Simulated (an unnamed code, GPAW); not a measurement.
# Cost against accuracy in the optics of Cu3SeI (model structure), part 2 of 2

Settings are changed, step by step, from a base run on Cu3SeI (model structure). The structure is a model built here, which may or may not match a known phase. It was built so: All Ag replaced by Cu and S replaced by Se in the R3 structure of Ag3SI. The cell is first relaxed with the unnamed code.

GPAW 26.7.0; DFT, PBE, plane-wave PAW (GPAW data sets), scalar-relativistic, RPA, optical limit.

So far, electronic dielectric constant ε∞, mean over x, y and z (by symmetry where fewer were run): step 5 (dielectric function, RPA) 11.9.

## Step 8: Fewer bands

Against step 5, at the same geometry, the band count changes.

How many empty bands does the window need?

This step: DFT, PBE, plane-wave PAW (GPAW data sets), scalar-relativistic, RPA, optical limit (GPAW 26.7.0).

df.py reads:

```python
from gpaw.response.df import DielectricFunction

df = DielectricFunction('full.gpw', frequencies={'type': 'nonlinear', 'domega0': 0.03, 'omega2': 8},
                        ecut=30,
                        eta=0.2,
                        nbands=31,
                        txt='df.txt')
for direction in ['x']:
    df.get_dielectric_function(xc='RPA', direction=direction, filename=f'df_{direction}.csv')
```

On the command line:

```
$ OMP_NUM_THREADS=1 python df.py
```

Numbers of over 12 decimals in the logs are rounded to 6 here.

What it wrote:

```text
Using integrator: PointIntegrator
NonLinearFrequencyDescriptor(from 0.000 to 24.042 eV, 358 points)
Nonperiodic BCs:  [False False False]
Using integrator: PointIntegrator
NonLinearFrequencyDescriptor(from 0.000 to 24.042 eV, 358 points)
Nonperiodic BCs:  [False False False]

Calculating chi0 body with:
    Ground state adapter containing:
    Number of spins: 1
    Number of kpoints: 216
    Number of irreducible kpoints: 112
    Number of completely occupied states: 23
    Number of partially occupied states: 23

    Linear response parametrization:
    q_c: [0.0, 0.0, 0.0]
[...]
Calculating chi0 optical extensions with:
    Ground state adapter containing:
    Number of spins: 1
    Number of kpoints: 216
    Number of irreducible kpoints: 112
    Number of completely occupied states: 23
    Number of partially occupied states: 23

    Linear response parametrization:
    Number of frequency points: 358
    Planewave cutoff: 30.0
    Number of bands: 31
    Number of planewaves: 33
    Broadening (eta): 0.2
Integrating chi0 head and wings.

Symmetries of q_c:
    Direct symmetries (Uq -> q): 1
    Indirect symmetries (TUq -> q): 1
In total 2 allowed symmetries.

112 groups of equivalent kpoints. 48.148148% reduction.

Integral kind: spectral function wings
```

This step gave:

```
electronic dielectric constant ε∞ along x : 11.30
```

The runs together. Im ε against photon energy; read off at these points:

```csv
photon energy (eV),base run,fewer bands
0.00,0,0
0.50,0.516,0.513
1.00,1.62,1.61
1.50,4.89,4.86
2.00,5.68,5.67
2.50,7.65,7.63
3.00,10.8,10.8
3.14,11.0,11.0
3.50,10.4,10.3
4.00,10.3,10.3
4.50,8.94,8.92
5.00,7.58,7.60
5.50,7.45,7.49
6.00,6.56,-
6.50,5.92,-
7.00,4.90,-
7.50,4.05,-
8.00,3.98,-
8.50,3.41,-
9.00,3.24,-
9.50,2.83,-
10.00,2.50,-
10.50,2.09,-
11.00,1.83,-
11.50,1.56,-
12.00,1.45,-
12.50,1.36,-
13.00,1.17,-
13.50,1.07,-
14.00,0.993,-
14.50,0.903,-
15.00,0.815,-
15.50,0.764,-
16.00,0.710,-
```

ε∞ along x goes from 11.6 to 11.3.

## Step 9: Broadening, 0.3 eV

The broadening is typed; it stands in for lifetimes and for the finite mesh, and it sets peak heights.

df.py, as its differences from that of step 8:

```diff
@@ -4,4 +4,4 @@
                         ecut=30,
-                        eta=0.2,
-                        nbands=31,
+                        eta=0.3,
+                        nbands=47,
                         txt='df.txt')
```

On the command line:

```
$ OMP_NUM_THREADS=1 python df.py
```

What it wrote:

```text
Using integrator: PointIntegrator
NonLinearFrequencyDescriptor(from 0.000 to 34.330 eV, 413 points)
Nonperiodic BCs:  [False False False]
Using integrator: PointIntegrator
NonLinearFrequencyDescriptor(from 0.000 to 34.330 eV, 413 points)
Nonperiodic BCs:  [False False False]

Calculating chi0 body with:
    Ground state adapter containing:
    Number of spins: 1
    Number of kpoints: 216
    Number of irreducible kpoints: 112
    Number of completely occupied states: 23
    Number of partially occupied states: 23

    Linear response parametrization:
    q_c: [0.0, 0.0, 0.0]
[...]
Calculating chi0 optical extensions with:
    Ground state adapter containing:
    Number of spins: 1
    Number of kpoints: 216
    Number of irreducible kpoints: 112
    Number of completely occupied states: 23
    Number of partially occupied states: 23

    Linear response parametrization:
    Number of frequency points: 413
    Planewave cutoff: 30.0
    Number of bands: 47
    Number of planewaves: 33
    Broadening (eta): 0.3
Integrating chi0 head and wings.

Symmetries of q_c:
    Direct symmetries (Uq -> q): 1
    Indirect symmetries (TUq -> q): 1
In total 2 allowed symmetries.

112 groups of equivalent kpoints. 48.148148% reduction.

Integral kind: spectral function wings
```

This step gave:

```
electronic dielectric constant ε∞ along x : 11.49
```

The runs together. The Im ε by photon energy; read off at these points:

```csv
photon energy (eV),base run,"broadening, 0.3 eV"
0.00,0,0
0.50,0.516,0.673
1.00,1.62,1.89
1.50,4.89,4.61
2.00,5.68,5.80
2.50,7.65,7.64
3.00,10.8,10.1
3.14,11.0,10.3
3.18,11.0,10.3
3.50,10.4,10.1
4.00,10.3,9.81
4.50,8.94,8.69
5.00,7.58,7.55
5.50,7.45,7.18
6.00,6.56,6.50
6.50,5.92,5.83
7.00,4.90,4.85
7.50,4.05,4.13
8.00,3.98,3.94
8.50,3.41,3.44
9.00,3.24,3.20
9.50,2.83,2.82
10.00,2.50,2.48
10.50,2.09,2.11
11.00,1.83,1.84
11.50,1.56,1.60
12.00,1.45,1.47
12.50,1.36,1.36
13.00,1.17,1.20
13.50,1.07,1.09
14.00,0.993,1.00
14.50,0.903,0.912
15.00,0.815,0.829
15.50,0.764,0.774
16.00,0.710,0.723
```

ε∞ along x goes from 11.6 to 11.5.

## Step 10: Runs side by side

The runs compared:

```csv
no.,run,electronic dielectric constant ε∞ along x
1,"dielectric function, RPA",11.58
2,bootstrap kernel with scissors of 1.5 eV,9.115
3,ALDA kernel,11.72
4,fewer bands,11.30
5,"broadening, 0.3 eV",11.49
```

## Step 11: Outcome

```yaml
electronic_dielectric_constant_eps_infinity_mean_over_x_y_and_z_by_symmetry_where_fewer_were_run_rpa: 11.9
```

In words: ε∞ moves most in “bootstrap kernel with scissors of 1.5 eV, E ∥ x” (-21 %), “fewer bands, E ∥ x” (-2 %) and “ALDA kernel, E ∥ x” (+1 %). It changes by under 1 % in “broadening, 0.3 eV, E ∥ x”. On the mesh the gap is 0.64 eV and the least direct gap 0.84 eV, so on this mesh the band edges lie at different points. Across the runs of step 10 the electronic dielectric constant ε∞ along x runs from 9.11 (bootstrap kernel with scissors of 1.5 eV) to 11.7 (ALDA kernel). In the base spectrum excitons and phonon-assisted transitions are missing; PBE gaps are as a rule too small, which pulls the onset down and ε∞ up. Long-range and bootstrap kernels model the attraction of electron and hole only roughly. Spin-orbit coupling is left out although heavy atoms are present. The curves end at 16 eV, about where the summed bands run out. In this version of GPAW the matrix elements of the optical limit are incomplete, which can lower ε − 1 by up to a tenth where first-row anions or d states rule, and shift it by more in d metals. In the base run the sum runs over mesh points 0.23 Å⁻¹ apart with no interpolation, so peaks are partly noise of the mesh; over so small a direct gap single mesh points weigh heavily, so ε∞, n and their changes from run to run can be far off. Besides steps told in other documents, this task had 2 runs with a known fault of program or setting; those not told in a step above aren't shown.

[Machine, clock and banner lines and Python warnings are left out of the logs.]

[Logs are printed without paths, hosts, clocks, repeated set-up lines and the standing remarks that a program may print on its own settings, such as how far it seeks lower states.]

[Hosts, paths, dates, database ids (printed as entryN), source tags and the programs' standing remarks are cut or masked in the printed files.]
